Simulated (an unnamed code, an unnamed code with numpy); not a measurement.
# GaAs: band edges, effective masses and transport, part 3 of 3

How do electrons and holes move in GaAs? Find the band edges, their curvature and the transport coefficients against doping.

unnamed code; DFT LDA, scalar-relativistic, plane waves, PAW.

So far, gap on the ground-state mesh (eV): step 2 (a first look on a coarse mesh) 0.280; step 3 (relaxation) 0.489; step 4 (tight relaxation) 0.487; step 8 (effective masses) 0.487.

**9. Boltzmann transport at constant relaxation time (continued)**

Rigid bands, constant relaxation time; rows that the mesh does not resolve are left out; x, y and z agree. Transport, by row:

```tsv
T (K)	doping (cm^-3, + holes)	mu - E_VBM (eV)	S x (uV/K)	sigma/tau x (1/(Ω m s))	kappa_e/tau x (W/(m K s))	S² sigma/tau x (W/(m K² s))	R_H, B along z (cm³/C)	Lorenz number (1e-8 V²/K²)	conductivity mass (m_e)	minority/majority carriers	mean S with tau ~ 1/DOS (uV/K)
300	-1.00e21	1.332	-32	1.36e20	9.76e14	1.39e11	-0.0052	2.39	0.207	1.10e-24	9.9
300	-3.00e20	1.129	-43.1	5.24e19	3.75e14	9.73e10	-0.0182	2.39	0.161	9.60e-21	-16.1
300	-1.00e20	1.009	-68.6	2.15e19	1.51e14	1.01e11	-0.0586	2.34	0.131	3.10e-18	16.5
300	1.00e17	0.1449	728.4	6.93e15	4.77e10	3.68e9	87.9	2.29	0.406	5.00e-6	645.8
300	1.00e18	0.085	530.4	6.95e16	4.74e11	1.95e10	8.78	2.27	0.406	5.00e-8	452.4
300	3.00e18	0.0559	436.4	2.09e17	1.43e12	3.98e10	2.91	2.27	0.404	5.40e-9	358.5
300	1.00e19	0.0225	335.3	7.06e17	4.80e12	7.94e10	0.862	2.26	0.399	4.40e-10	257.7
300	3.00e19	-0.0121	248.2	2.18e18	1.45e13	1.34e11	0.274	2.22	0.388	3.90e-11	173.2
300	1.00e20	-0.0608	162.9	7.74e18	4.69e13	2.05e11	0.0724	2.02	0.364	1.80e-12	111.7
300	3.00e20	-0.1296	84.5	2.47e19	1.52e14	1.76e11	0.0209	2.05	0.343	4.10e-14	66.9
300	1.00e21	-0.2886	34.5	7.48e19	5.44e14	8.90e10	0.00549	2.43	0.377	2.60e-17	14.9
600	-1.00e21	1.316	-60.4	1.31e20	1.95e15	4.80e11	-0.0053	2.47	0.215	7.70e-13	11.8
600	-3.00e20	1.115	-84.9	5.09e19	7.29e14	3.66e11	-0.0184	2.39	0.166	1.20e-10	-4.5
600	-1.00e20	0.9842	-119.9	2.04e19	3.21e14	2.93e11	-0.0605	2.62	0.138	4.70e-9	60.3
600	-3.00e19	0.8688	-121.2	8.09e18	1.72e14	1.19e11	-0.22	3.53	0.104	1.50e-7	28.6
600	1.00e17	0.3318	-36.8	3.16e16	7.23e12	42700000	-58.3	38.2	-	0.3	-412.2
600	1.00e18	0.2304	574.9	8.05e16	3.58e12	2.66e10	5.05	7.41	0.352	0.006	-279.2
600	3.00e18	0.1735	521.7	2.32e17	3.41e12	6.33e10	2.26	2.44	0.364	6.70e-4	198.5
600	1.00e19	0.11	423.3	7.73e17	8.49e12	1.39e11	0.694	1.83	0.364	5.90e-5	336
600	3.00e19	0.0496	330.1	2.33e18	2.48e13	2.54e11	0.229	1.77	0.362	6.10e-6	272.2
600	1.00e20	-0.0247	229.5	7.90e18	8.39e13	4.16e11	0.0659	1.77	0.357	4.30e-7	184.1
600	3.00e20	-0.1137	141.6	2.39e19	2.69e14	4.80e11	0.0205	1.87	0.353	2.60e-8	109.5
600	1.00e21	-0.2802	68.9	7.41e19	9.99e14	3.52e11	0.0056	2.25	0.38	3.10e-10	38.2
900	-1.00e21	1.292	-89.8	1.27e20	2.79e15	1.02e12	-0.00538	2.45	0.223	1.00e-8	8.5
900	-3.00e20	1.087	-125.6	4.83e19	1.07e15	7.62e11	-0.0189	2.47	0.175	4.70e-7	20.5
900	-1.00e20	0.943	-164.2	1.92e19	4.93e14	5.19e11	-0.0627	2.85	0.146	9.00e-6	38.6
900	-3.00e19	0.806	-179.4	7.38e18	2.49e14	2.37e11	-0.231	3.75	0.115	1.70e-4	-12.5
900	-1.00e19	0.6792	-184.8	3.15e18	1.12e14	1.08e11	-0.697	3.96	0.0897	0.0027	-73.1
900	-3.00e18	0.5521	-220	1.18e18	4.73e13	5.69e10	-2.14	4.47	-	0.044	-142
900	-1.00e18	0.4737	-229.6	5.70e17	4.31e13	3.01e10	-4.39	8.4	-	0.28	-199.4
900	-1.00e17	0.4261	-175.6	3.75e17	5.36e13	1.15e10	-5.99	15.9	-	0.88	-239.6
900	1.00e17	0.4153	-149.5	3.46e17	5.69e13	7.72e9	-6.18	18.3	-	0.88	-249.2
900	1.00e18	0.3715	23.2	2.78e17	6.79e13	1.49e8	-5.26	27.1	-	0.29	-286.9
900	3.00e18	0.3083	326.3	3.24e17	6.01e13	3.46e10	-0.871	20.6	-	0.06	-320.6
900	1.00e19	0.2183	437.7	8.04e17	3.47e13	1.54e11	0.49	4.8	0.353	0.006	-172.9
900	3.00e19	0.1307	371.7	2.33e18	4.36e13	3.22e11	0.206	2.08	0.362	6.60e-4	166.3
900	1.00e20	0.0276	272.8	7.76e18	1.24e14	5.78e11	0.0622	1.78	0.363	5.20e-5	212.1
900	3.00e20	-0.0846	183.2	2.32e19	3.84e14	7.77e11	0.02	1.85	0.365	4.10e-6	141.4
900	1.00e21	-0.2659	101.1	7.26e19	1.39e15	7.41e11	0.00553	2.12	0.388	1.20e-7	62.6
```

Mean of the diagonal. Seebeck coefficient against p-type doping:

```tsv
p-type doping (cm^-3)	300 K (μV/K)	600 K (μV/K)	900 K (μV/K)
1.0e17	728	-36.8	-150
1.0e18	530	575	23.2
3.0e18	436	522	326
1.0e19	335	423	438
3.0e19	248	330	372
1.0e20	163	230	273
3.0e20	84.5	142	183
1.0e21	34.5	68.9	101
```

The density of states by energy, zero at the valence-band maximum; read off at these points:

energy (eV), density of states (states/eV/cell) and a bar:
```
    -1.50       1.21 ###########################
    -1.48       1.33 ##############################
    -1.40       1.25 ############################
    -1.32       1.27 #############################
    -1.30       1.18 ###########################
    -1.20       1.20 ###########################
    -1.10       0.95 ######################
    -1.00       0.74 #################
    -0.90       0.59 #############
    -0.80       0.60 ##############
    -0.70       0.54 ############
    -0.62       0.51 ###########
    -0.60       0.39 #########
    -0.50       0.33 #######
    -0.40       0.31 #######
    -0.34       0.32 #######
    -0.30       0.29 ######
    -0.20       0.20 ####
    -0.10       0.16 ####
     0.00       0.01 
     0.10       0.00 
     0.20       0.00 
     0.30       0.00 
     0.40       0.00 
     0.50       0.00 
     0.60       0.00 
     0.70       0.00 
     0.80       0.00 
     0.90       0.01 
     1.00       0.04 #
     1.10       0.08 ##
     1.20       0.08 ##
     1.30       0.18 ####
     1.40       0.29 ######
     1.50       0.49 ###########
     1.60       0.57 #############
     1.70       0.65 ###############
     1.80       0.84 ###################
     1.90       0.93 #####################
```

The hot, lightly doped rows show conduction by both carriers. Its onset is set by the gap, which a semilocal level does not get right.

Settings: bands on 16×16×16 points, 940 star functions (5 a point), sums on 99×99×99; no shift of the gap.

The thermal density-of-states mass of electrons, 0.050 mₑ, differs from 0.028 mₑ from the curvature and the valley count: the sum on the mesh is rough for so light a band.

**10. Results**

```
gap                                                      : 0.487 eV, direct
valence-band maximum                                     : k = (0, 0, 0)
conduction-band minimum                                  : k = (0, 0, 0)
electron masses (mₑ)                                     : 0.0282, 0.0282, 0.0282
hole masses along [100], from the top branch down (mₑ)   : 0.331, 0.331, 0.0281
hole masses along [111], from the top branch down (mₑ)   : 0.781, 0.781, 0.0257
Seebeck coefficient at 300 K, p-type 1e19 cm⁻³ (x, y, z) : 335, 335, 335 µV/K
```

GaAs has a direct gap of 0.49 eV at this level, from k = (0, 0, 0) to k = (0, 0, 0), with conductivity masses of 0.028 mₑ (from the curvature) for electrons and 0.41 mₑ (thermal average) for holes. The conduction valley is nearly isotropic. It turns non-parabolic quickly (2 per eV), so the mass rises with filling. The valence top is 3-fold degenerate, so holes have several branches whose masses depend on direction. Spin–orbit coupling, left out here, would split a branch off, which lowers the hole density of states and the p-type Seebeck coefficient. At 1e20 cm⁻³ and 300 K the power factor over τ is larger for holes, by a factor of 2.0; equal relaxation times are assumed, which favours heavy bands. At low doping and high temperature, carriers excited across this gap cut the Seebeck coefficient and raise the Lorenz number. Between 1e17 and 1e18 cm⁻³ the Seebeck coefficient of holes falls by 198 µV/K, the (k/e) ln 10 = 198 µV/K a decade of a non-degenerate gas. At 300 K and 1e18 cm⁻³ the holes give a Lorenz number of 2.27e-8 V²/K², against 1.86e-8 for one parabolic band: non-parabolic or further bands raise it, and so does an edge that the interpolation resolves poorly, so the value is rough. Semilocal functionals usually give gaps that are too small, and light masses that are too light along with them. Spin–orbit coupling is left out, which can shift and split bands of the heavier elements.

Computed beside measured:

| quantity | measured | LDA |
| --- | --- | --- |
| band gap (direct gap) (eV) | 1.418 | 0.49 (-0.93 eV) |

Measured values from arxiv:0805.2212 (2008).

**Verdict.** The band gap is off by -0.93 eV: a clear miss. Local and semilocal functionals usually give gaps below the measured ones. An optical gap can lie under the band gap by the exciton's binding. Zero-point and thermal motion shift the measured gap.

Measured cost of this study's runs, whether or not they are used above (unnamed code, LDA, GaAs, 2 atoms, cutoff 420 eV), all on 1 × NVIDIA GB200 with 16 threads of Arm Neoverse V2, shared host:

| run | k-mesh | dense mesh | runs | wall time |
| --- | --- | --- | --- | --- |
| SCF | 6×6×6 | – | 1 | 2.5 s |
| cell relaxation | 12×12×12 | – | 2 | 2.8 to 3.1 s each |
| SCF, dense-mesh levels and bands, from a saved state | 12×12×12 | 16×16×16 | 1 | 2.5 s |
| SCF and states at listed k-points, from a saved state | 12×12×12 | – | 3 | 1.6 to 2.3 s each |

[Launcher and loader lines and one remark on files are left out of these logs.]

[Logs are printed without paths, hosts, clocks, repeated set-up lines and the standing remarks that a program may print on its own settings, such as how far it seeks lower states.]

[Hosts, paths, dates, database ids (printed as entryN), source tags and the programs' standing remarks are cut or masked in the printed files.]
